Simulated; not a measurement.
# Ti2Sn: spectral function in the small cell's zone, part 2 of 2

Aim: the bands of Ti2Sn unfolded onto the small cell's zone, to see what the superstructure does to them. Spin–orbit coupling is left out of the bands unless a step names it.

DFT, r2SCAN, plane-wave PAW, default files, scalar-relativistic.

So far: Starting point; Unfolding onto the small cell.

## Step 2: Unfolding onto the small cell (continued)

Electrostatic potential energy in the ac plane at fractional y = 0.333, with atoms of Sn and Ti within 0.2 Å of it. With pseudopotentials it is smooth inside the atoms' cores, unlike the true potential.

Ten even steps from '_' (-22 eV) to '@' (21 eV), each cell a mean:
```
%%%%%%%%%%%%%%####****##%%%%
%%%%%%%%%%%%%%**======++##%%
%%%%%%%%%%%%**==**%%##==**%%
%%%%%%%%%%%%++++@@@@@@**++##
%%%%%%%%%%%%++++@@@@@@**++##
%%%%%%%%%%%%**==**%%##==**%%
%%%%%%%%%%%%%%**======++##%%
%%%%%%%%%%%%%%%%##**####%%%%
%%%%%%%%%%%%%%%%######%%%%%%
%%%%%%%%%%%%%%##**++**##%%%%
%%%%%%%%%%%%##++::....==##%%
%%%%%%%%%%%%**::______::++%%
%%%%%%%%%%%%**..______..++##
%%%%%%%%%%%%##::______::**%%
%%%%%%%%%%%%##++::..::++##%%
%%%%%%%%%%%%%%##**++**##%%%%
%%%%%%%%%%%%%%%%######%%%%%%
```
Columns run along a (4.7 Å; values clipped at the 3rd and 97th percentile), rows up along c (5.7 Å). Atoms in or near the plane, at fractional coordinates: Sn at (0.67, 0.75), Ti at (0.67, 0.25).

Valence density in the ac plane at fractional y = 0.333, with atoms of Sn and Ti within 0.2 Å of it. It is the smooth field of the valence electrons, not physical close to the nuclei.

Values in e/Å³, 17 rows by 14 columns, each cell a mean:
```
 0  0  0  0  0  0  0  0  0  0  0  0  0  0
 0  0  0  0  0  0  0  0  1  1  1  1  0  0
 0  0  0  0  0  0  0  1  3  5  4  1  0  0
 0  0  0  0  0  0  0  2  8 13 10  3  1  0
 0  0  0  0  0  0  0  2  7 13  9  3  1  0
 0  0  0  0  0  0  0  1  3  5  4  1  0  0
 0  0  0  0  0  0  0  0  1  1  1  0  0  0
 0  0  0  0  0  0  0  0  0  0  0  0  0  0
 0  0  0  0  0  0  0  0  0  0  0  0  0  0
 0  0  0  0  0  0  0  0  0  0  0  0  0  0
 0  0  0  0  0  0  0  0  2  3  2  1  0  0
 0  0  0  0  0  0  0  2  5  8  6  2  0  0
 0  0  0  0  0  0  0  2  7 10  8  3  1  0
 0  0  0  0  0  0  0  1  5  8  6  2  0  0
 0  0  0  0  0  0  0  0  1  2  2  1  0  0
 0  0  0  0  0  0  0  0  0  0  0  0  0  0
 0  0  0  0  0  0  0  0  0  0  0  0  0  0
```
Columns run along a (4.7 Å), rows up along c (5.7 Å). Atoms in or near the plane, at fractional coordinates: Sn at (0.67, 0.75), Ti at (0.67, 0.25).

ELF in the ac plane at fractional y = 0.333, with atoms of Sn and Ti within 0.2 Å of it. It is the smooth field of the valence electrons, not physical close to the nuclei.

Ten even steps from '_' (0.00) to '@' (0.60), each cell a mean:
```
++==----++##%%##******##%%##
**++++++**####++======++**%%
##******##%%**==::....==++%%
%%##**##%%%%++--______::++##
%%##**####%%++--______::++##
##******##%%**==::..::==++%%
**++++++**####++======++##%%
++==----++**%%##******######
++--::--==****++======++****
**======****==::::::::..--++
##########**::--##@@%%==::++
%%%%%%%%%%**::##@@**%%%%--==
%%@@%%%%@@**::%%##..++@@====
%%%%%%%%%%**::##@@##@@%%--==
####**####**::::**@@##--::++
**======++**==::::::::::--++
++--::--==****++++====++****
```
Columns run along a (4.7 Å), rows up along c (5.7 Å). Atoms in or near the plane, at fractional coordinates: Sn at (0.67, 0.75), Ti at (0.67, 0.25).

Recipe: projected DOS times atomic cross section and asymmetry factor (linear light, 10° from the polarisation), occupied states only, Fermi edge at 300 K, a Lorentzian width of 0.1 eV growing by 0.08 eV per eV of binding energy, and a resolution of 0.6 eV. Curves are cut 10 eV under the photon energy, above any shell that the free atom's threshold puts out of reach, or at the lower edge of the window: 11.2 eV at 21.2 eV, 23.4 eV at 40.8 eV, 23.4 eV at 60 eV, 23.4 eV at 1486.7 eV and 23.4 eV at 9251.7 eV. A star in tables and legends marks shells that hold the states left over by the projection (1.1 % of the filled ones), a stand-in for orbitals that the files don't project on. Matrix elements of the solid and inelastic losses aren't modelled, nor non-dipole terms, which matter above 3 keV.

Share of each shell in the spectrum's area (%), by photon energy:

| shell | 21.2 eV | 40.8 eV | 60 eV | 1486.7 eV | 9251.7 eV |
| --- | --- | --- | --- | --- | --- |
| Sn 5s | 0.0 | 0.6 | 0.3 | 2.7 | 24.2 |
| Sn 5p | 23.1 | 1.6 | 0.1 | 3.4 | 13.2 |
| Sn 4d | 0.0 | 39.9 | 81.3 | 91.8 | 58.3 |
| Ti 4s | 1.2 | 0.7 | 0.2 | 0.9 | 4.2 |
| Ti 3d | 75.5 | 57.2 | 18.1 | 1.1 | 0.1 |

Cross sections used, in Mb an electron:

| shell | 21.2 eV | 40.8 eV | 60 eV | 1486.7 eV | 9251.7 eV |
| --- | --- | --- | --- | --- | --- |
| Sn 5s | 0.0091 | 0.048 | 0.050 | 6.1e-4 | 1.8e-5 |
| Sn 5p | 0.64 | 0.081 | 0.028 | 3.7e-4 | 5.4e-6 |
| Sn 4d | - | 1.2 | 4.0 | 0.0037 | 1.0e-5 |
| Ti 4s | 0.081 | 0.061 | 0.043 | 2.3e-4 | 3.3e-6 |
| Ti 3d | 2.5 | 2.0 | 1.2 | 9.2e-5 | 4.2e-8 |

States with weight above 0.08 nearest the zero at Γ of the zone, within the window kept, -8.9 to 2.0 eV (levels that the program groups as degenerate share a row):

| E (eV) | weight, total |
| --- | --- |
| -7.53 | 0.29 |
| -3.44 | 1.31 |
| -2.04 | 1.28 |
| -1.42 | 0.91 |
| -1.24 | 0.48 |
| -1.02 | 0.89 |
| 1.04 | 0.88 |
| 1.40 | 0.64 |
| 1.60 | 0.48 |

States with weight above 0.08 nearest the zero at M of the zone, within the window kept, -8.9 to 2.0 eV (levels that the program groups as degenerate share a row):

| E (eV) | weight, total |
| --- | --- |
| -1.91 | 0.60 |
| -0.73 | 0.68 |
| -0.58 | 0.33 |
| -0.02 | 0.94 |
| 0.37 | 0.12 |
| 0.38 | 0.30 |
| 0.51 | 0.42 |
| 0.54 | 0.58 |
| 1.28 | 0.45 |
| 1.42 | 0.48 |

States with weight above 0.08 nearest the zero at K of the zone, within the window kept, -8.9 to 2.0 eV (levels that the program groups as degenerate share a row):

| E (eV) | weight, total |
| --- | --- |
| -1.66 | 0.23 |
| -0.74 | 0.87 |
| -0.47 | 0.67 |
| -0.47 | 0.67 |
| 0.55 | 0.74 |
| 0.61 | 0.45 |
| 0.78 | 0.44 |
| 1.27 | 0.96 |
| 1.53 | 0.50 |
| 1.71 | 1.37 |

States with weight above 0.08 nearest the zero at A of the zone, within the window kept, -8.9 to 2.0 eV (levels that the program groups as degenerate share a row):

| E (eV) | weight, total |
| --- | --- |
| -7.53 | 0.70 |
| -4.71 | 0.96 |
| -3.44 | 0.69 |
| -2.04 | 0.72 |
| -1.42 | 0.09 |
| -1.24 | 1.52 |
| -1.02 | 1.11 |
| 1.04 | 1.12 |
| 1.40 | 0.36 |
| 1.60 | 0.52 |

## Step 3: What came out

* least gap of the main run, on its meshes and path: 0.07 eV
* valence top among the solved points: -0.02 eV, weight 0.94 at (0.50, 0.00, 0.00) of the small cell's zone
* conduction bottom among the solved points: 0.36 eV, weight 0.67 at (0.00, 0.00, 0.14) of the small cell's zone
* weight of the stored levels near the edges (6 eV each way at most) held by levels of under half a state: 26 %, in 6.9 levels a point
* strongest listed peak within 13 eV of the zero, at 1486.7 eV: 2.8 eV binding, mostly Sn 5p
* strongest listed peak within 13 eV of the zero, at 21.2 eV: 0.7 eV binding, mostly Ti 3d
* Ti 3d centre of the filled part: -1.83 eV (3.0 states an atom)

What this shows: In Ti2Sn, 33 % of the unfolded weight of the stored levels near the edges (6 eV each way at most) lies in levels of weight 0.8 or more, which follow one band of the small cell, and 26 % in levels under 0.5; close or degenerate levels can share a band's weight without a visible splitting, and the cell has a gap of 0.07 eV. At 21.2 eV the valence spectrum has its highest listed peaks within 10.8 eV at 0.7 eV (Ti 3d) and 2.2 eV (Ti 3d). At 1486.7 eV the valence spectrum has its highest listed peaks within 13 eV at 0.7 eV (Ti 3d), 2.8 eV (Sn 5p), 4.6 eV (Sn 5p) and 8.3 eV (Sn 5s), and the deeper Sn 4d line at 21.8 eV is higher still (without the spin–orbit splitting that a measurement shows). The shell named is the one with most of the intensity, cross sections included, not always the one with most states there. In the main run, from 1486.7 eV towards hard X-rays the Sn 5s share grows by 21 points, as its cross section falls more slowly with photon energy than those of the shells it gains on. Semilocal functionals put filled localised shells such as Sn 4d too near the top of the filled states. Spin–orbit coupling is left out, which matters for the heavy atoms here. Semilocal Kohn–Sham gaps are too small. The small cell is a construct: the lattice that results if the sites told apart by the superstructure are taken as alike. No such crystal need exist. Point labels of the unfolded spectra are those of the small cell's ideal zone; band tables of other cells use their own zones, and a strained cell shifts the points a little. In an ordered cell, fractional weights come from the new period, which folds the small cell's bands onto each other and mixes them.

Measured cost: 17 s on 4 threads of AMD EPYC 9R14 (Zen 4), shared host (SCF, states at listed k-points, bands and DOS, r2SCAN, Ti2Sn, 6 atoms, k-mesh 12×12×6, cutoff 500 eV, dense mesh 12×12×8).

[Logs are printed without paths, hosts, clocks, repeated set-up lines and the standing remarks that a program may print on its own settings, such as how far it seeks lower states.]

[Hosts, paths, dates, database ids (printed as entryN), source tags and the programs' standing remarks are cut or masked in the printed files.]

[Maps of the electrostatic potential energy from the program leave out the sawtooth potential of an applied field or a dipole correction, so their vacuum need not be flat; work functions include it.]
